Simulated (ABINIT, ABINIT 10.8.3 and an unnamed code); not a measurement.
# AlOCl (Pmmn): one GW calculation in two programs

Wanted: a cross-check of GW on AlOCl (Pmmn) between programs and kinds of potentials.

Main program and level: ABINIT 10.8.3 and the unnamed code; PBEsol and many-body steps on it, plane waves.

Most raw output is cut from this account.

## (1) The starting structure

The structure is orthorhombic, space group Pmmn (No. 59). The conventional cell has a = 3.141 Å, b = 3.619 Å, c = 7.926 Å, α = 90.00°, β = 90.00°, γ = 90.00°. Nearest to Al lie 4 O at 1.86 to 1.98 Å and 2 Cl at 2.29 Å. Cl has 2 Al at 2.29 Å nearest. Nearest to O lie 4 Al at 1.86 to 1.98 Å. Farther neighbours and most contacts between anions are not listed.

The cell and positions are those that the Materials Project relaxed with its own functionals (PBE, PBE+U or r2SCAN), kept fixed.

## (2) Empty states on the mesh, 4×4×2 mesh, 312 bands

This step: ABINIT 10.8.3; DFT, PBEsol, plane waves, norm-conserving pseudopotentials.

The sums over transitions need many empty states on a uniform mesh; this step solves for them.

Input file run.abi:

```
acell 3*1.0 Angstrom
rprim 
  3.141440150000 0.000000000000 0.000000000000
  0.000000000000 3.619023340000 0.000000000000
  0.000000000000 0.000000000000 7.925986600000
ntypat 3
znucl 13 17 8
natom 6
typat 1 1 2 2 3 3
xred 
  0.500000000000 0.000000000000 0.896373420000
  0.000000000000 0.500000000000 0.103626580000
  0.000000000000 0.000000000000 0.685550880000
  0.500000000000 0.500000000000 0.314449120000
  0.500000000000 0.500000000000 0.951388750000
  0.000000000000 0.000000000000 0.048611250000
pp_dirpath "pseudos"
pseudos "Al.upf, Cl.upf, O.upf"
ecut 36
ngkpt 4 4 2
nshiftk 1
shiftk 0 0 0
kptopt 1
chksymbreak 0
iscf -2
irdden 1
istwfk *1
nband 312
nbdbuf 28
tolwfr 1e-09
nstep 60
prtvol 0
indata_prefix "in"
outdata_prefix "out"
tmpdata_prefix "tmp"
```

Run with:

```bash
OMP_NUM_THREADS=1 mpirun -n 4 abinit run.abi > log
```

This step gave:

```
gap                                                           : 5.750 eV
k of the valence top                                          : 0.5, 0, 0
k of the conduction bottom                                    : 0, 0, 0
least direct gap                                              : 5.982 eV
k points computed                                             : 18
lowest point of the top converged band, above the valence top : 111.5275 eV
```

On this mesh the gap is 5.750 eV.

The density comes from a self-consistent run that is not shown.

## (3) Screening, 4×4×2 mesh, 125 bands, screening to 141.5 eV

The RPA dielectric matrix is built and inverted for each q.

This step: RPA screening on PBEsol, plane waves, norm-conserving pseudopotentials.

Changes to run.abi since step 2:

```diff
@@ -24,10 +24,11 @@
 chksymbreak 0
-iscf -2
-irdden 1
 istwfk *1
-nband 312
-nbdbuf 28
-tolwfr 1e-09
-nstep 60
-prtvol 0
+occopt 1
+irdwfk 1
+optdriver 3
+nband 125
+ecuteps 5.2
+inclvkb 2
+awtr 1
+symchi 1
 indata_prefix "in"
```

Numbers from this step:

```yaml
eps_infinity_with_local_fields_on_this_mesh_along_the_program_s_q_direction: 2.850
the_same_without_local_fields: 3.326
plasma_frequency: 22.13 eV
plane_waves_in_the_screening_matrix: 339
```

Local fields lower ε∞ by 14 %. On a Γ-centred mesh this coarse the value itself is usually too large, while a short band sum pulls it down.

## (4) ABINIT, norm-conserving, Godby-Needs plasmon pole

The self-energy is evaluated for the states that the input lists, and the levels follow from it, in one-shot runs by the linearised quasiparticle equation.

This step: G0W0 on PBEsol, plane waves, norm-conserving pseudopotentials.

Changes to run.abi since step 3:

```diff
@@ -27,8 +27,17 @@
 irdwfk 1
-optdriver 3
+optdriver 4
 nband 125
+gwcalctyp 0
+ecutsigx 36
+symsigma 1
+nkptgw 2
+kptgw 
+  0.5000000000 0.0000000000 0.0000000000
+  0.0000000000 0.0000000000 0.0000000000
+bdgw 
+  15 18
+  15 18
 ecuteps 5.2
-inclvkb 2
-awtr 1
-symchi 1
+irdscr 1
+ppmodel 1
 indata_prefix "in"
```

Numbers from this step:

```
G0W0 gap on the points computed              : 8.648 eV
starting gap on the mesh                     : 5.750 eV
k of the valence top                         : 0.5, 0, 0
k of the conduction bottom                   : 0, 0, 0
Z at the valence top                         : 0.816
Z at the conduction bottom                   : 0.848
least direct G0W0 gap on the computed points : 8.677 eV
```

The gap on the mesh goes from 5.75 eV to 8.65 eV, a correction of +2.90 eV.

## (5) Screening, 4×4×2 mesh, 125 bands, screening to 141.5 eV

This step: RPA screening on PBEsol, plane waves, norm-conserving pseudopotentials.

Changes to run.abi since step 4:

```diff
@@ -27,17 +27,14 @@
 irdwfk 1
-optdriver 4
+optdriver 3
 nband 125
-gwcalctyp 0
-ecutsigx 36
-symsigma 1
-nkptgw 2
-kptgw 
-  0.5000000000 0.0000000000 0.0000000000
-  0.0000000000 0.0000000000 0.0000000000
-bdgw 
-  15 18
-  15 18
 ecuteps 5.2
-irdscr 1
-ppmodel 1
+inclvkb 2
+awtr 1
+symchi 1
+gwcalctyp 2
+nfreqre 16
+freqremax 40 eV
+nfreqim 8
+spmeth 1
+nomegasf 120
 indata_prefix "in"
```

Numbers from this step:

```
ε∞ with local fields, on this mesh, along the program's q direction : 2.854
the same without local fields                                       : 3.331
plasma frequency                                                    : 22.13 eV
plane waves in the screening matrix                                 : 339
```

## (6) ABINIT, norm-conserving, contour deformation

This step: G0W0 on PBEsol, plane waves, norm-conserving pseudopotentials.

Changes to run.abi since step 5:

```diff
@@ -27,14 +27,16 @@
 irdwfk 1
-optdriver 3
+optdriver 4
 nband 125
+gwcalctyp 2
+ecutsigx 36
+symsigma 1
+nkptgw 2
+kptgw 
+  0.5000000000 0.0000000000 0.0000000000
+  0.0000000000 0.0000000000 0.0000000000
+bdgw 
+  15 18
+  15 18
 ecuteps 5.2
-inclvkb 2
-awtr 1
-symchi 1
-gwcalctyp 2
-nfreqre 16
-freqremax 40 eV
-nfreqim 8
-spmeth 1
-nomegasf 120
+irdscr 1
 indata_prefix "in"
```

Numbers from this step:

```
G0W0 gap on the points computed              : 8.634 eV
starting gap on the mesh                     : 5.750 eV
k of the valence top                         : 0.5, 0, 0
k of the conduction bottom                   : 0, 0, 0
Z at the valence top                         : 0.805
Z at the conduction bottom                   : 0.846
least direct G0W0 gap on the computed points : 8.677 eV
```

Against G0W0 in ABINIT (4×4×2 mesh, 125 bands, screening to 141.5 eV, Godby-Needs plasmon pole), the gap moves by −0.014 eV.

## (7) the unnamed code, norm-conserving, Godby-Needs plasmon pole

This step: unnamed code; G0W0 on PBEsol, plane waves, norm-conserving pseudopotentials.

Now the one-shot GW correction: screening in the RPA, then the self-energy of the levels asked for.

Input file input.yaml:

```yaml
crystal:
  lattice:
    - [3.14144015, 0.0, 0.0]
    - [0.0, 3.61902334, 0.0]
    - [0.0, 0.0, 7.9259866]
  atoms:
    - { symbol: Al, position: [0.5, 0.0, 0.89637342] }
    - { symbol: Al, position: [0.0, 0.5, 0.10362658] }
    - { symbol: Cl, position: [0.0, 0.0, 0.68555088] }
    - { symbol: Cl, position: [0.5, 0.5, 0.31444912] }
    - { symbol: O, position: [0.5, 0.5, 0.95138875] }
    - { symbol: O, position: [0.0, 0.0, 0.04861125] }
kpoints:
  mp_grid: { grid: [4, 4, 2] }
hamiltonian:
  xc: pbesol
  pseudopotentials: { kind: nc, accuracy: standard }
scf:
  occupations: { method: fixed }
gw:
  n_empty_bands: 109
  ecut_chi: 141.5
  qp_bands: [v2, c2]
  qp_kpoints: [[0.5, 0.0, 0.0], [0.0, 0.0, 0.0]]
  screening: { model: godby_needs }
  pair_densities: pseudo
  plasmon_pole_fit_frequency: 22.1282
basis:
  ecutwfc: 979.61
```

Run with:

```bash
dft run input.yaml --threads 4 --pin off --max-ram 14745MiB --backend cpu --events-out ev --progress --plain --runs-dir out
```

Elapsed: 38 s, on 4 threads; peak memory 0.8 GiB; 2.3 min of CPU time.

This step gave:

```
G0W0 gap on the points computed : 8.640 eV
starting gap on the mesh        : 5.745 eV
Z at the valence top            : 0.8112
Z at the conduction bottom      : 0.8453
k of the valence top            : -0.5, 0, 0
k of the conduction bottom      : 0, 0, 0
gap by the linearised equation  : 8.660 eV
```

Against G0W0 in ABINIT (4×4×2 mesh, 125 bands, screening to 141.5 eV, Godby-Needs plasmon pole), the gap moves by −0.008 eV.

## (8) the unnamed code, PAW, contour deformation

This step: G0W0 on PBEsol, plane waves, PAW.

Changes to input.yaml since step 7:

```diff
@@ -16,3 +16,2 @@
   xc: pbesol
-  pseudopotentials: { kind: nc, accuracy: standard }
 scf:
@@ -24,6 +23,2 @@
   qp_kpoints: [[0.5, 0.0, 0.0], [0.0, 0.0, 0.0]]
-  screening: { model: godby_needs }
-  pair_densities: pseudo
-  plasmon_pole_fit_frequency: 22.1282
-basis:
-  ecutwfc: 979.61
+  screening: { model: contour_deformation }
```

Wall time 27 s (4 threads); peak memory 0.44 GiB.

Numbers from this step:

```
G0W0 gap on the points computed : 8.579 eV
starting gap on the mesh        : 5.731 eV
Z at the valence top            : 0.8044
Z at the conduction bottom      : 0.8438
k of the valence top            : -0.5, 0, 0
k of the conduction bottom      : 0, 0, 0
gap by the linearised equation  : 8.609 eV
```

Against G0W0 in ABINIT (4×4×2 mesh, 125 bands, screening to 141.5 eV, contour deformation), the gap moves by −0.055 eV.

## (9) the unnamed code, norm-conserving, contour deformation

This step: G0W0 on PBEsol, plane waves, norm-conserving pseudopotentials.

Changes to input.yaml since step 8:

```diff
@@ -16,2 +16,3 @@
   xc: pbesol
+  pseudopotentials: { kind: nc, accuracy: standard }
 scf:
@@ -24 +25,4 @@
   screening: { model: contour_deformation }
+  pair_densities: pseudo
+basis:
+  ecutwfc: 979.61
```

Wall time 39 s (4 threads); peak memory 0.78 GiB.

This step gave:

```yaml
g0w0_gap_on_the_points_computed: 8.624 eV
starting_gap_on_the_mesh: 5.745 eV
k_of_the_valence_top: -0.5, 0, 0
k_of_the_conduction_bottom: 0, 0, 0
gap_by_the_linearised_equation: 8.659 eV
```

Against G0W0 in ABINIT (4×4×2 mesh, 125 bands, screening to 141.5 eV, contour deformation), the gap moves by −0.010 eV.

## (10) The runs together

Times are wall times on the hardware named with each run. The host was busy with other work, so they are no guide to cost.

```
                                              run   mesh  bands  screening cutoff (eV)  DFT gap (eV)  gap on the mesh (eV)  direct (eV)  ε∞ used     time
ABINIT, norm-conserving, Godby-Needs plasmon pole  4×4×2    125                  141.5         5.750                 8.648        8.677     2.85        -
     ABINIT, norm-conserving, contour deformation  4×4×2    125                  141.5         5.750                 8.634        8.677     2.85        -
unnamed code, norm-conserving, Godby-Needs plasmon pole  4×4×2    125                  141.5         5.745                 8.640            -     2.95     38 s
                unnamed, PAW, contour deformation  4×4×2    125                  141.5         5.731                 8.579            -     2.96     27 s
    unnamed, norm-conserving, contour deformation  4×4×2    125                  141.5         5.745                 8.624            -     2.95     39 s
```

## (11) Results

| Item | Value |
| --- | --- |
| ABINIT, norm-conserving, Godby-Needs plasmon pole | 8.648 eV |
| ABINIT, norm-conserving, contour deformation | 8.634 eV |
| unnamed code, norm-conserving, Godby-Needs plasmon pole | 8.640 eV |
| unnamed code, PAW, contour deformation | 8.579 eV |
| unnamed code, norm-conserving, contour deformation | 8.624 eV |
| known limits | not at the basis limit; coarse k mesh |

**Reading.** The unnamed code, norm-conserving, Godby-Needs plasmon pole lies −0.008 eV from ABINIT, norm-conserving, Godby-Needs plasmon pole; the starts differ by −0.005 eV and the shifts by −0.004 eV. The unnamed code solves the quasiparticle equation for its root while ABINIT linearises it; linearised, the unnamed code gives 8.660 eV, +0.012 eV from ABINIT. The unnamed code, PAW, contour deformation lies −0.055 eV from ABINIT, norm-conserving, contour deformation; the starts differ by −0.018 eV and the shifts by −0.037 eV. The unnamed code solves the quasiparticle equation for its root while ABINIT linearises it; linearised, the unnamed code gives 8.609 eV, −0.025 eV from ABINIT. The unnamed code, norm-conserving, contour deformation lies −0.010 eV from ABINIT, norm-conserving, contour deformation; the starts differ by −0.005 eV and the shifts by −0.005 eV. The unnamed code solves the quasiparticle equation for its root while ABINIT linearises it; linearised, the unnamed code gives 8.659 eV, +0.025 eV from ABINIT. Rows with PAW differ in potentials and in the treatment of core-valence exchange; only pairs with norm-conserving files and the same frequency model test the programs themselves. The unnamed code builds its density on the GW mesh itself and its time holds the whole chain; ABINIT read a density from a denser mesh. Bands and cutoff are finite, so the gap is not at the basis limit. The miss can reach some tenths of an eV and take either sign; the mesh is an error of its own. In the G0W0 runs levels were corrected at 2 k points alone, so a gap called «on the mesh» is the least over those, and an edge elsewhere would be missed. The 4×4×2 mesh is coarse for this cell (its supercell is 13 Å along the shortest edge). The RPA ε∞ on it, from the PBEsol start, is 2.71, 2.80 and 3.34; such meshes misread the long-range screening, most where the gap is narrow.

[Paths, hosts, dates, memory and timing lines, banners, echoed tables and standing remarks are left out of the program output.]

[Logs are printed without paths, hosts, clocks, repeated set-up lines and the standing remarks that a program may print on its own settings, such as how far it seeks lower states.]

[Runs of the session that timed out or met a known fault of the program may be left out.]

[Hosts, paths, dates, database ids (printed as entryN), source tags and the programs' standing remarks are cut or masked in the printed files.]

[G0W0 gaps are taken among the corrected bands and points alone; a level outside them can change the order at an edge.]

[Where the unnamed code stands beside ABINIT at settings called matched, ABINIT's density can come from a denser mesh and the files from another edition; pairs whose starting gaps differed by over 0.03 eV were left out, so agreement reads better than it is.]
